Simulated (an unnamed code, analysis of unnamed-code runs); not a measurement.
**Formation energy and levels of the vacancy V_Na in Na2WO4 (Fd-3m)**

Wanted: the transition levels of a vacancy in Na2WO4 (Fd-3m), from a cell of 56 host atoms with 1 Na taken out.

Calculated with the unnamed code; place-levels on PBEsol runs: charge-transition levels and formation energies with image-charge correction and potential alignment at the atomic sites.

### 1. The structure

The cell holds 55 atoms: 15 Na, 8 W and 32 O. Its edges and angles: a = 9.109 Å, b = 9.109 Å, c = 9.109 Å, α = 90.0°, β = 90.0°, γ = 90.0°. It derives from Na2WO4 (space group Fd-3m). Nearest the centre at fractional (0.875, 0.375, 0.625): O46 at 2.39 Å, O38 at 2.39 Å, O27 at 2.39 Å, O42 at 2.39 Å, O54 at 2.39 Å, O28 at 2.39 Å, Na3 at 3.22 Å, Na14 at 3.22 Å.

Screening for the image-charge correction: ε∞ = 2.87, ε0 = 6.09, from a response run on this crystal (DFPT, PBEsol) at that run's own cell.

The cell's shortest repeat is 9.1 Å.

### 2. The runs of each charge state

Levels follow from differences of total energies between charge states, each relaxed by itself.

Random displacements of about 0.05 Å break the site symmetry at the start, so that the relaxation can reach a distorted minimum if there is one. Forces are taken at the zone centre alone. The cell holds 1 electron more than the neutral one, with a uniform background that keeps it neutral on the whole.

The sampling was tested on the host first: at the k-points planned (1x1x1 Gamma-centred) its energy lies 0.003 eV an atom from the dense-mesh value, under the bound of 0.02 eV set for this test; that bounds the host's error, not the defect's.

One of the inputs; charge, spin and start change from state to state.

qm1.relax_smeared/input.yaml reads:

```yaml
crystal:
  lattice:
    - [9.1091061, 0.0, 0.0]
    - [0.0, 9.1091061, 0.0]
    - [0.0, 0.0, 9.1091061]
  atoms:
    - { symbol: Na, position: [0.125, 0.375, 0.375] }
    - { symbol: Na, position: [0.125, 0.875, 0.875] }
    - { symbol: Na, position: [0.625, 0.375, 0.875] }
    - { symbol: Na, position: [0.625, 0.875, 0.375] }
[... 3 atom lines left out ...]
    - { symbol: Na, position: [0.875, 0.625, 0.375] }
    - { symbol: Na, position: [0.375, 0.375, 0.125] }
[... 4 atom lines left out ...]
    - { symbol: Na, position: [0.125, 0.625, 0.625] }
    - { symbol: Na, position: [0.625, 0.125, 0.625] }
[... 1 atom line left out ...]
    - { symbol: W, position: [0.25, 0.25, 0.75] }
[... 1 atom line left out ...]
    - { symbol: W, position: [0.75, 0.25, 0.25] }
    - { symbol: W, position: [0.75, 0.75, 0.75] }
    - { symbol: W, position: [0.0, 0.0, 0.5] }
    - { symbol: W, position: [0.0, 0.5, 0.0] }
[... 1 atom line left out ...]
    - { symbol: W, position: [0.5, 0.5, 0.5] }
[... 3 atom lines left out ...]
    - { symbol: O, position: [0.86328797, 0.63671203, 0.63671203] }
    - { symbol: O, position: [0.13671203, 0.36328797, 0.63671203] }
[... 5 atom lines left out ...]
    - { symbol: O, position: [0.63671203, 0.13671203, 0.36328797] }
[... 3 atom lines left out ...]
    - { symbol: O, position: [0.86328797, 0.36328797, 0.36328797] }
[... 3 atom lines left out ...]
    - { symbol: O, position: [0.88671203, 0.11328797, 0.61328797] }
[... 3 atom lines left out ...]
    - { symbol: O, position: [0.61328797, 0.38671203, 0.61328797] }
[... 1 atom line left out ...]
    - { symbol: O, position: [0.11328797, 0.11328797, 0.38671203] }
[... 5 atom lines left out ...]
    - { symbol: O, position: [0.88671203, 0.38671203, 0.88671203] }
    - { symbol: O, position: [0.88671203, 0.88671203, 0.38671203] }
  supercell: [1, 1, 1]
  defects: [{ vacancy: 10 }]
total_charge: -1
basis:
  ecutwfc: 420
  xc_grid: 2
hamiltonian:
  xc: pbesol
kpoints:
  mp_grid: { grid: [1, 1, 1] }
scf:
  occupations: { method: fermi_dirac, width: 0.01 }
  max_iter: 100
output:
  forces: true
  charged_corrections: { epsilon: 2.87, static_epsilon: 6.09 }
relax:
  f_tol: 0.01
  max_steps: 80
  random_displacement: { amplitude: 0.05, seed: 202 }
checkpoint:
  write: "../qm1.relax_smeared.run"
  compress: false
  write_wavefunctions: true
  write_every: 100000
```

Launch:

```sh
$ dft run input.yaml --threads 4 --pin off --max-ram 7536MiB --backend cpu --events-out ev --progress --plain --runs-dir out
```

The run of this state that the levels use, under PBEsol:

qm1.point/input.yaml reads:

```yaml
crystal:
  checkpoint: "../qm1.relax_smeared.run"
  host: checkpoint
total_charge: -1
basis:
  ecutwfc: 420
  xc_grid: 2
hamiltonian:
  xc: pbesol
kpoints:
  mp_grid: { grid: [1, 1, 1] }
scf:
  occupations: { method: fermi_dirac, width: 0.01 }
  max_iter: 100
output:
  forces: true
  eigenvalues: true
  charged_corrections:
    epsilon: 2.87
    static_epsilon: 6.09
    defect_position: [0.875, 0.375, 0.625]
  eigenstates: { localisation: true }
  populations: true
  band_densities: [{ bands: [v1, v1] }, { bands: [c1, c1] }]
  write_density: true
  write_potential: true
  volumetric_format: npy
checkpoint:
  read: "../qm1.relax_smeared.run"
  write: "../qm1.point.run"
  compress: false
  write_wavefunctions: false
  write_every: 100000
```

Launch:

```sh
$ dft run input.yaml --threads 4 --pin off --max-ram 7536MiB --backend cpu --events-out ev --progress --plain --runs-dir out
```

Relaxations under PBEsol at the zone centre alone; times on 4 threads of Arm Neoverse V1, shared host:

```csv
charge,moment (μB),occupations,outcome,steps,largest displacement against the far atoms (Å),time
−1,0,fermi-dirac,converged,5,0.14,24 s
0,1,fermi-dirac,converged,5,0.14,74 s
```

Single points under PBEsol at the zone centre alone; times on 4 threads of Arm Neoverse V1, shared host:

```csv
charge,moment (μB),occupations,outcome,time
−1,0,fermi-dirac,converged,4.4 s
0,1,fermi-dirac,converged,16 s
```

Distances (Å) from the ideal centre to the nearest atoms after relaxation with PBEsol:

```csv
charge,moment (μB),1.,2.,3.,4.,5.,6.
−1,0,O 2.51,O 2.52,O 2.52,O 2.52,O 2.52,O 2.53
0,1,O 2.51,O 2.51,O 2.52,O 2.52,O 2.52,O 2.52
```

### 3. Levels against the band edges, PBEsol

A charged cell interacts with its images and the background, and its potential has another zero than the host's. place-levels removes the first by a point-charge model, screened by the static dielectric constant since the ions have relaxed around the charge, and the second by comparing potentials at atoms far from the defect.

The host is a run of the defect-free crystal in the same cutoffs, grids and k-points, so that basis and sampling errors cancel in part in the differences. Its band edges come from a run of the primitive cell that searches the zone for them. Chemical potentials are energies per atom of Na (bcc), run with the same functional and cutoff.

levels.point.yaml reads:

```yaml
host:
  run: host.point.run
  levels_from: { run: edges.point.run }
states: [qm1.point.run, q0_M1.point.run]
geometry_from:
  qm1.point.run: qm1.relax_smeared.run
  q0_M1.point.run: q0_M1.relax_smeared.run
  host.point.run: host.relax.run
chemical_potentials:
  Na:
    energy: -1475.868162
    dataset: "<sha256 of the dataset>"
epsilon: 2.87
static_epsilon: 6.09
vertical:
  - { from: qm1.point.run, to: qm1.point_neutral.run }
```

Launch:

```sh
$ dft place-levels levels.point.yaml -- --threads 4 --pin off --max-ram 7536MiB
```

The job ended after 0.23 s (4 threads of Arm Neoverse V1, shared host).

Q: Predict the gap of the host and level (0/minus 1).

Of the charges placed (−1 and 0), the lowest changes at 0.31 eV (0/−1) above the valence top, in a gap of 4.98 eV. (0/−1) lies nearer to a band edge than the share of the finite-size correction in it (0.49 eV), and that correction holds for a localised charge alone. Charges above 0 and below −1 were not placed, so these runs say nothing of levels that involve them.

| Property | Result |
| --- | --- |
| gap of the host | 4.98 eV (PBEsol) |
| level (0/minus 1) | 0.31 eV above the valence top |
| lowest of the charges placed, just above the valence top (0.02 eV) | 0 |
| lowest of the charges placed, just below the conduction bottom (0.02 eV) | −1 |
| lowest formation energy at mid-gap of the charges run, elemental references | 2.83 eV |

States placed: 0 at 1 μB; −1 at 0 μB. Other spin states or structures, where not listed, weren't placed. Keep in mind: sampling at the zone centre alone can move energies of charged and open-shell states by tenths of an eV or more in cells of this size; PBEsol makes the gap too small and tends to spread out bound carriers; where a gas molecule sets a chemical potential or the host's formation energy, its binding is uncorrected; spin–orbit coupling, which can matter with heavy atoms, is left out.

[Logs are printed without paths, hosts, clocks, repeated set-up lines and the standing remarks that a program may print on its own settings, such as how far it seeks lower states.]

[Hosts, paths, dates, database ids (printed as entryN), source tags and the programs' standing remarks are cut or masked in the printed files.]

[Where a table of states has a column of steps, it counts the stored structures, which are thinned; the runs took as many ionic steps or more.]

[A defect's name tells the site on which it was built; relaxed atoms can leave that site.]

[For some hosts the program warned that the k-mesh of the response run may be too coarse for force constants and the static dielectric constant; such warnings are not shown here.]
